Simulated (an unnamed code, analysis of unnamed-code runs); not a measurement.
## In_Li in LiF (Fm-3m), charge +1

One charge state (+1) of a substitutional impurity in LiF (Fm-3m), run in a cell of 64 host atoms with 1 Li taken out and 1 In put in.

Calculated with the unnamed code; plane-wave PAW DFT, PBE; relaxation and single points of a defect supercell at fixed charge in a uniform background.

## 1. Set-up

The cell holds 64 atoms: 31 Li, 32 F and 1 In. Cell: a = 8.135 Å, b = 8.135 Å, c = 8.135 Å, α = 90.0°, β = 90.0°, γ = 90.0°. It derives from LiF (space group Fm-3m). Nearest the centre at fractional (0.500, 0.500, 0.500): In57 at 0.00 Å, F31 at 2.03 Å, F61 at 2.03 Å, F53 at 2.03 Å, F63 at 2.03 Å, F62 at 2.03 Å, F46 at 2.03 Å, Li12 at 2.88 Å. The cell carries charge +1.

Structure file:

```xyz
64
Lattice="8.1350 0.0000 0.0000 0.0000 8.1350 0.0000 0.0000 0.0000 8.1350" Properties=species:S:1:pos:R:3 pbc="T T T"
Li    0.0000    0.0000    0.0000
Li    0.0000    2.0337    2.0337
Li    2.0337    0.0000    2.0337
Li    2.0337    2.0337    0.0000
F     0.0000    0.0000    2.0337
F     0.0000    2.0337    0.0000
F     2.0337    0.0000    0.0000
F     2.0337    2.0337    2.0337
Li    0.0000    0.0000    4.0675
Li    0.0000    2.0337    6.1012
Li    2.0337    0.0000    6.1012
Li    2.0337    2.0337    4.0675
F     0.0000    0.0000    6.1012
F     0.0000    2.0337    4.0675
F     2.0337    0.0000    4.0675
F     2.0337    2.0337    6.1012
Li    0.0000    4.0675    0.0000
Li    0.0000    6.1012    2.0337
Li    2.0337    4.0675    2.0337
Li    2.0337    6.1012    0.0000
F     0.0000    4.0675    2.0337
F     0.0000    6.1012    0.0000
F     2.0337    4.0675    0.0000
F     2.0337    6.1012    2.0337
Li    0.0000    4.0675    4.0675
Li    0.0000    6.1012    6.1012
Li    2.0337    4.0675    6.1012
Li    2.0337    6.1012    4.0675
F     0.0000    4.0675    6.1012
F     0.0000    6.1012    4.0675
F     2.0337    4.0675    4.0675
F     2.0337    6.1012    6.1012
Li    4.0675    0.0000    0.0000
Li    4.0675    2.0337    2.0337
Li    6.1012    0.0000    2.0337
Li    6.1012    2.0337    0.0000
F     4.0675    0.0000    2.0337
F     4.0675    2.0337    0.0000
F     6.1012    0.0000    0.0000
F     6.1012    2.0337    2.0337
Li    4.0675    0.0000    4.0675
Li    4.0675    2.0337    6.1012
Li    6.1012    0.0000    6.1012
Li    6.1012    2.0337    4.0675
F     4.0675    0.0000    6.1012
F     4.0675    2.0337    4.0675
F     6.1012    0.0000    4.0675
F     6.1012    2.0337    6.1012
Li    4.0675    4.0675    0.0000
Li    4.0675    6.1012    2.0337
Li    6.1012    4.0675    2.0337
Li    6.1012    6.1012    0.0000
F     4.0675    4.0675    2.0337
F     4.0675    6.1012    0.0000
F     6.1012    4.0675    0.0000
F     6.1012    6.1012    2.0337
In    4.0675    4.0675    4.0675
Li    4.0675    6.1012    6.1012
Li    6.1012    4.0675    6.1012
Li    6.1012    6.1012    4.0675
F     4.0675    4.0675    6.1012
F     4.0675    6.1012    4.0675
F     6.1012    4.0675    4.0675
F     6.1012    6.1012    6.1012
```

Known beforehand: the electronic dielectric constant, 2.05, and the static one, 11.08, from a response run on this crystal (DFPT, PBE) at that run's own cell.

The cell's shortest repeat is 8.1 Å.

The run is spin-polarised, with the moment locked to 1 μB.

## 2. Relaxing the atoms, PBE

Random displacements of about 0.05 Å break the site symmetry at the start, so that the relaxation can reach a distorted minimum if there is one. Forces are taken at the zone centre alone. The cell holds 1 electron fewer than the neutral one, with a uniform background that keeps it neutral on the whole. The electron count is odd, so at least one spin is unpaired; this run locks the moment at 1 μB.

Input file qp1_M1.relax_smeared/input.yaml:

```yaml
crystal:
  lattice:
    - [4.06748282, 0.0, 0.0]
    - [0.0, 4.06748282, 0.0]
    - [0.0, 0.0, 4.06748282]
  atoms:
    - { symbol: Li, position: [0.0, 0.0, 0.0] }
    - { symbol: Li, position: [0.0, 0.5, 0.5] }
    - { symbol: Li, position: [0.5, 0.0, 0.5] }
    - { symbol: Li, position: [0.5, 0.5, 0.0] }
    - { symbol: F, position: [0.0, 0.0, 0.5] }
    - { symbol: F, position: [0.0, 0.5, 0.0] }
    - { symbol: F, position: [0.5, 0.0, 0.0] }
    - { symbol: F, position: [0.5, 0.5, 0.5] }
  supercell: [2, 2, 2]
  defects: [{ substitution: { at: 56, symbol: In } }]
total_charge: 1
basis:
  ecutwfc: 420
  xc_grid: 2
hamiltonian:
  xc: pbe
kpoints:
  mp_grid: { grid: [1, 1, 1] }
magnetization:
  spin_polarized: true
  initial_magnetization: 1
  spin_locking: { lock_magnetization: hard }
scf:
  occupations: { method: fermi_dirac, width: 0.01 }
  max_iter: 60
output:
  forces: true
  charged_corrections: { epsilon: 2.05, static_epsilon: 11.08 }
relax:
  f_tol: 0.01
  max_steps: 80
  random_displacement: { amplitude: 0.05, seed: 3118 }
checkpoint:
  write: "../qp1_M1.relax_smeared.run"
  compress: false
  write_wavefunctions: true
  write_every: 100000
```

Started as:

```sh
dft run input.yaml --threads 4 --pin off --max-ram 7536MiB --backend cpu --events-out ev --progress --plain --runs-dir out
```

Numbers of over 12 decimals in the logs are rounded to 6 here.

The program printed:

```text
[... repeated set-up lines and file paths are left out, and long positions are rounded to six places ...]
Engine: dft, aarch64-unknown-linux-gnu
Pseudopotentials: kind: paw
Pseudopotential: Li, paw, valence charge 3, recommended cutoff 420 eV (normal), Li.paw
Pseudopotential: F, paw, valence charge 7, recommended cutoff 420 eV (normal), F.paw
Pseudopotential: In, paw, valence charge 13, recommended cutoff 420 eV (normal), In.paw
Functional definition: PBE
  parameter kappa = 0.804
  parameter beta = 0.066725
  exchange = pbe_x(kappa = kappa, mu = beta*pi^2/3)
  correlation = pbe_c(beta = beta)
Crystal: 64 atoms, lattice volume = 538.353 Å³
Basis set: ecut = 420 eV, 10443 PW (Γ), exchange–correlation on 120×120×120 points (8 copies of the dense FFT grid, shifted against one another)
Bands: 229, of which v1, the nominal top of the filled ones, is band 165 counted from 1 (164 counted from 0)
Symmetry: 1 space group operations
k-points: 1
Non-local potential: Li, projectors of the file, l = 0: 3, l = 1: 2, l = 2: 1
Non-local potential: F, projectors of the file, l = 0: 2, l = 1: 2, l = 2: 1
Non-local potential: In, projectors of the file, l = 0: 2, l = 1: 2, l = 2: 2, l = 3: 2
PAW form: soft (Blöchl's): semilocal exchange-correlation on the pseudo side does not see the compensation charge
PAW one-centre angular grid: Li, 110 points (default); XC on 64 Gauss nodes
PAW one-centre angular grid: F, 110 points (default); XC on 64 Gauss nodes
PAW one-centre angular grid: In, 590 points (default); XC on 64 Gauss nodes
Initial density: superposition of atomic densities (chi_scale 0.1, normalization cell, long waves kept (reshape's long-wave potential 0.63 eV rms))
Starting moments: Σ|m| = 1 μB on 64 of 64 sites
Initial wavefunctions: pseudopotential atomic-orbital guess
Functional: x = pbe(κ = 0.804, μ = 0.219515), c = pbe(β = 0.066725)
SCF iter   1: F=—  HF=-37911.691383 eV  |F-HF|=—  |Δ(HF+E_count)|=         —  Δρ=3.68e-2 (↑3.36e-2 ↓3.68e-2)  dr2=1.96e1  dr2_m=1.65e-1  M=1.000 μB ∫|m|=1.038 μB  β_m=0.30  ethr=3.10e-3  ⟨swp⟩=6.0  Hψ=1978  notcnv=0  defer=58
preconditioner: auto → Resta (q_TF=auto, 2.513 Å⁻¹)  ε∞=2.8  [insulator: Δε(μ)=3.326 eV  Ē_g=18.863 eV  σ=0.010 eV  W_gap=1.00  n_scr=146 (ndim 8)  ℏωp=25.6 eV  f_vac=0.000  D(μ)=0.00/eV (n_scr^D=0)  ε∞_Penn≈2.8]
spin=Collinear: Resta preconditioning applied to the charge; magnetization (m = ρ↑ − ρ↓) channel mixes plain (no charge-response kernel on spin).
SCF iter   2: F=—  HF=-37908.702576 eV  |F-HF|=—  |Δ(HF+E_count)|=    2.99e0  Δρ=2.47e-2 (↑2.26e-2 ↓2.47e-2)  dr2=8.52e0  dr2_m=7.61e-2  M=1.000 μB ∫|m|=1.042 μB  β_m=0.56  ethr=3.10e-3  ⟨swp⟩=3.0  Hψ=746  notcnv=0  defer=120
SCF iter   3: F=—  HF=-37907.328243 eV  |F-HF|=—  |Δ(HF+E_count)|=    1.37e0  Δρ=6.00e-3 (↑5.78e-3 ↓6.00e-3)  dr2=4.83e-1  dr2_m=1.84e-3  M=1.000 μB ∫|m|=1.062 μB  β_m=0.60  ethr=2.59e-3  ⟨swp⟩=3.0  Hψ=653  notcnv=0  defer=120
SCF iter   4: F=—  HF=-37907.350772 eV  |F-HF|=—  |Δ(HF+E_count)|=   2.25e-2  Δρ=1.75e-3 (↑1.75e-3 ↓1.73e-3)  dr2=5.28e-2  dr2_m=1.27e-4  M=1.000 μB ∫|m|=1.070 μB  β_m=0.67  ethr=1.47e-4  ⟨swp⟩=2.0  Hψ=715  notcnv=0  defer=120
SCF iter   5: F=—  HF=-37907.379237 eV  |F-HF|=—  |Δ(HF+E_count)|=   2.85e-2  Δρ=4.27e-4 (↑4.20e-4 ↓4.27e-4)  dr2=2.20e-3  dr2_m=1.34e-5  M=1.000 μB ∫|m|=1.073 μB  β_m=0.84  ethr=1.61e-5  ⟨swp⟩=2.0  Hψ=550  notcnv=0  defer=120
SCF iter   6: F=—  HF=-37907.384061 eV  |F-HF|=—  |Δ(HF+E_count)|=   4.82e-3  Δρ=2.04e-4 (↑2.04e-4 ↓2.03e-4)  dr2=4.81e-4  dr2_m=6.49e-7  M=1.000 μB ∫|m|=1.072 μB  β_m=0.71  ethr=6.67e-7  ⟨swp⟩=2.0  Hψ=614  notcnv=0  defer=120
SCF iter   7: F=—  HF=-37907.384010 eV  |F-HF|=—  |Δ(HF+E_count)|=   5.12e-5  Δρ=4.81e-5 (↑4.81e-5 ↓4.76e-5)  dr2=2.71e-5  dr2_m=8.20e-8  M=1.000 μB ∫|m|=1.072 μB  β_m=0.72  ethr=1.46e-7  ⟨swp⟩=2.0  Hψ=606  notcnv=0  defer=120
SCF iter   8: F=-37907.384034 eV  HF=-37907.384031 eV  |F-HF|=2.95e-6  |Δ(HF+E_count)|=   2.07e-5  Δρ=1.05e-5 (↑1.05e-5 ↓9.74e-6)  dr2=1.23e-6  dr2_m=7.44e-9  M=1.000 μB ∫|m|=1.072 μB  ethr=7.60e-10  ⟨swp⟩=2.0  Hψ=1373  notcnv=0
SCF 1 converged in 8 iterations: F = -37907.384034 eV  dr2 = 1.23e-6
  greatest PAW one-centre occupation: 1.000 electrons in one spin orbital (limit 2), on the Li atom at site 10 (counted from 0), in its partial waves of l = 0
relax step   1: F+E_penalty+E_count = -37907.38403357 eV  Δ(F+E_penalty+E_count) = +0.000e0 eV  max|allowed force component| = 3.702e0 eV/Å  Δτ_max = 0.0000 Å  (8 SCF iters, dr2 threshold 2.50e-6 eV, accepted)
[... the SCF cycles and remarks between the steps are left out from here to the last step ...]
relax step   2: F+E_penalty+E_count = -37909.33095581 eV  Δ(F+E_penalty+E_count) = -1.947e0 eV  max|allowed force component| = 1.286e0 eV/Å  Δτ_max = 0.1311 Å  (6 SCF iters, dr2 threshold 1.00e-4 eV, accepted)
relax step   3: F+E_penalty+E_count = -37910.15273482 eV  Δ(F+E_penalty+E_count) = -8.218e-1 eV  max|allowed force component| = 8.037e-2 eV/Å  Δτ_max = 0.1243 Å  (6 SCF iters, dr2 threshold 1.00e-4 eV, accepted)
relax step   4: F+E_penalty+E_count = -37910.15935520 eV  Δ(F+E_penalty+E_count) = -6.620e-3 eV  max|allowed force component| = 2.823e-3 eV/Å  Δτ_max = 0.0186 Å  (6 SCF iters, dr2 threshold 4.04e-7 eV, accepted)
iter 1 solved again at ethr=7.36e-11 eV; its pass at ethr=3.10e-3 eV (dr2=2.42e-7 eV) is discarded
SCF iter   1: F=—  HF=-37910.159355 eV  |F-HF|=—  |Δ(HF+E_count)|=         —  Δρ=4.55e-6 (↑4.41e-6 ↓4.55e-6)  dr2=2.44e-7  dr2_m=1.14e-9  M=1.000 μB ∫|m|=1.084 μB  β_m=0.30  ethr=7.36e-11  ⟨swp⟩=1.0  Hψ=1276  notcnv=0  defer=120
iter 2 did not close the SCF: its close was put off for a magnetic moment that had not settled (scf_convergence_deferred on its scf_iter line)
SCF iter   2: F=-37910.159355 eV  HF=-37910.159355 eV  |F-HF|=4.67e-8  |Δ(HF+E_count)|=  4.00e-10  Δρ=2.20e-6 (↑2.11e-6 ↓2.20e-6)  dr2=6.20e-8  dr2_m=5.23e-10  M=1.000 μB ∫|m|=1.084 μB  β_m=0.41  ethr=3.04e-11  ⟨swp⟩=2.0  Hψ=1185  notcnv=0
SCF iter   3: F=-37910.159355 eV  HF=-37910.159355 eV  |F-HF|=1.87e-8  |Δ(HF+E_count)|=   4.16e-8  Δρ=1.05e-6 (↑1.00e-6 ↓1.05e-6)  dr2=1.70e-8  dr2_m=1.23e-10  M=1.000 μB ∫|m|=1.084 μB  ethr=1.88e-11  ⟨swp⟩=1.0  Hψ=1048  notcnv=0
SCF 5 converged in 3 iterations: F = -37910.159355 eV  dr2 = 1.70e-8
relax step   5: F+E_penalty+E_count = -37910.15935531 eV  Δ(F+E_penalty+E_count) = -1.108e-7 eV  max|allowed force component| = 2.793e-3 eV/Å  Δτ_max = 0.0000 Å  (3 SCF iters, accepted)
NSCF: frozen V_eff on 1 k-points
the band table was solved once a step of the walk had ended and its energy, with any forces and stress, was formed, with the checks that follow a solve (2030 applications of the Hamiltonian). They found nothing against the state; [...]
SCF converged after 3 iterations
Magnetization: 1.0000 μB (165.0000 up, 164.0000 down)
Absolute magnetization: 1.0368 μB (∫|ρ↑−ρ↓|, with the PAW one-centre terms)
Spin contamination: 0.0006 ħ² per cell (⟨S²⟩ above its minimum at these occupations)
Per-site moments (μB) at R_I (Å): [(3.840363537718946e-5, 0.835359), (8.777441054715655e-5, 0.830403), (8.80766364456818e-5, 0.830421), [... 61 left out ...]
Free energy (F): -37910.159355 eV
Harris-Foulkes:  -37910.159355 eV  (|F-HF|=1.87e-8)
Internal energy: -37910.159355 eV  (E = F + TS)
E sigma→0 (E₀):  -37910.159355 eV
Fermi energy:    6.209035 (↑ 8.070817, ↓ 3.880552) eV
--- Per-component energies (eV) ---
  E_band       = -3688.572840
  E_kinetic    = 7590.964435
  E_local      = -21590.561273  (includes V_loc(G=0)·N_el)
  E_nonlocal   = 1692.597909
  E_hartree    = 7640.736815
  E_xc         = -3134.641542
  E_vxc        = -3843.796263  (∫ρ·V_xc dr)
  E_paw        = -11230.564411  (= ΣΔE_a)
  E_vpaw       = -2819.320212  (= ΣTr[D̂ρ^β])
  E_aug_tail   = 0.068978  (compensation charges beyond the density's cutoff)
  E_ewald      = -18878.760267
  E_smearing   = -0.000000  (= −TS)
  E_closure    = 0.000000  (closes the sum)
  E_deformation_potential = 15.576234  (in the stress; not in F)
  Σ components = -37910.159355   (vs F -37910.159355, Δ=0.00e0)
--- Forces (eV/Å), atoms counted from 1 ---
  atom   1  Li    -0.00081205     0.00067136    -0.00012371
  atom   2  Li     0.00004180    -0.00048750    -0.00080467
  [... 9 atoms left out ...]
  atom  12  Li    -0.00142314    -0.00242277    -0.00017907
  [... 18 atoms left out ...]
  atom  31  F      0.00115028     0.00122302    -0.00039966
  [... 2 atoms left out ...]
  atom  34  Li     0.00019573    -0.00279899    -0.00197013
  [... 7 atoms left out ...]
  atom  42  Li     0.00084547    -0.00135123     0.00076667
  [... 3 atoms left out ...]
  atom  46  F      0.00116676     0.00044145     0.00148894
  [... 6 atoms left out ...]
  atom  53  F      0.00060643     0.00163791     0.00085594
  [... 3 atoms left out ...]
  atom  57  In    -0.00145708     0.00031545    -0.00050630
  [... 3 atoms left out ...]
  atom  61  F      0.00083722     0.00101846    -0.00132414
  atom  62  F     -0.00022652    -0.00163515     0.00048933
  atom  63  F     -0.00078630     0.00044864     0.00031324
  [... 1 atom left out ...]
  max |Σ_I F_I| component: 7.01e-4 eV/Å
--- Charged-cell corrections in eV (Makov–Payne, q = +1.000 e, ε = 11.080) ---
  F (periodic)     = -37910.159355  (uncorrected; the corrections below are reported, never added to it)
  E_corr1          = +0.226637  (monopole, q²α_M/2εL)
  F Makov-Payne    = -37909.932718  (F + E_corr1; no measured alignment; for a localised charge, not one spread in a band: unchecked)
  no potential alignment in this run, which stands beside a crystal: run the host's input off dft write-host-input, and read the two finished runs by dft place-levels (neither reads a slab, a wire or a sheet, whose cell leaves a vacuum)
--- Band table (eV) ---
  k-point 0 ↑: bands = ["-39.6111", "-39.5986", "-39.5984", "-39.5982", [... 221 left out ...] "18.0732", "18.2874", "18.3864", "18.5023"]
  k-point 0 ↓: bands = ["-39.6097", "-39.5971", "-39.5969", "-39.5967", [... 221 left out ...] "18.1421", "18.3165", "18.3867", "18.5274"]
--- Relaxed structure (5 steps of the walk, 5 accepted, 0 SCFs on fresh bases) ---
  F+E_penalty+E_count = -37910.15935531 eV   max|allowed force component| = 2.793e-3 eV/Å
  atoms:
    - { symbol: Li, position: [-0.000439, 8.611635738342697e-5, -0.000478] }
    - { symbol: Li, position: [-0.000424, 0.247521, 0.246928] }
    [... 9 atoms left out ...]
    - { symbol: Li, position: [0.235466, 0.236208, 0.499499] }
    [... 18 atoms left out ...]
    - { symbol: F, position: [0.226800, 0.499731, 0.499414] }
    [... 2 atoms left out ...]
    - { symbol: Li, position: [0.499463, 0.236238, 0.235481] }
    [... 7 atoms left out ...]
    - { symbol: Li, position: [0.499438, 0.236205, 0.763847] }
    [... 3 atoms left out ...]
    - { symbol: F, position: [0.499235, 0.227585, 0.499242] }
    [... 6 atoms left out ...]
    - { symbol: F, position: [0.499276, 0.499682, 0.226752] }
    [... 3 atoms left out ...]
    - { symbol: In, position: [0.499860, 0.500592, 0.499791] }
    [... 3 atoms left out ...]
    - { symbol: F, position: [0.499267, 0.499741, 0.772810] }
    - { symbol: F, position: [0.499356, 0.773644, 0.499330] }
    - { symbol: F, position: [0.772860, 0.499795, 0.499330] }
    [... 1 atom left out ...]
```

Run time: 22 s. Hardware: 4 threads of Arm Neoverse V2, shared host; peak memory 1 GiB; 85 s of CPU time.

The steps of the relaxation:

| step | energy less that of the first step (eV) | largest force component (eV/Å) |
| --- | --- | --- |
| 1 | 0.0000 | 3.7023 |
| 2 | -1.9469 | 1.2856 |
| 3 | -2.7687 | 0.0804 |
| 4 | -2.7753 | 0.0028 |
| 5 | -2.7753 | 0.0028 |

The atoms that moved most (Å, from the sites as typed, ahead of the random displacement, the mean shift of all atoms taken out):

| atom | dx | dy | dz | length |
| --- | --- | --- | --- | --- |
| F62 | -0.002 | 0.191 | -0.002 | 0.191 |
| F63 | 0.190 | -0.003 | -0.002 | 0.190 |
| F61 | -0.002 | -0.004 | 0.189 | 0.189 |
| F53 | -0.002 | -0.004 | -0.185 | 0.185 |
| F31 | -0.185 | -0.004 | -0.001 | 0.185 |
| F46 | -0.003 | -0.184 | -0.002 | 0.184 |
| Li58 | 0.000 | 0.117 | 0.116 | 0.165 |
| Li60 | 0.116 | 0.117 | -0.001 | 0.164 |

The largest force component ends at 0.0028 eV/Å, within the tolerance of 0.01 eV/Å. The energy fell by 2.78 eV, counted from the randomly displaced start.

Neighbours of In57 at the end:

| atom | distance (Å) |
| --- | --- |
| F63 | 2.221 |
| F46 | 2.221 |
| F61 | 2.221 |
| F53 | 2.221 |
| F62 | 2.221 |
| F31 | 2.221 |
| Li60 | 3.036 |
| Li58 | 3.037 |
| Li59 | 3.037 |
| Li50 | 3.038 |
| Li28 | 3.038 |
| Li27 | 3.039 |
| Li51 | 3.039 |
| Li44 | 3.040 |
| Li42 | 3.040 |
| Li34 | 3.041 |

[end of part 1 of 2]

[Logs are printed without paths, hosts, clocks, repeated set-up lines and the standing remarks that a program may print on its own settings, such as how far it seeks lower states.]

[Hosts, paths, dates, database ids (printed as entryN), source tags and the programs' standing remarks are cut or masked in the printed files.]

[A defect's name tells the site on which it was built; relaxed atoms can leave that site.]

[For some hosts the program warned that the k-mesh of the response run may be too coarse for force constants and the static dielectric constant; such warnings are not shown here.]
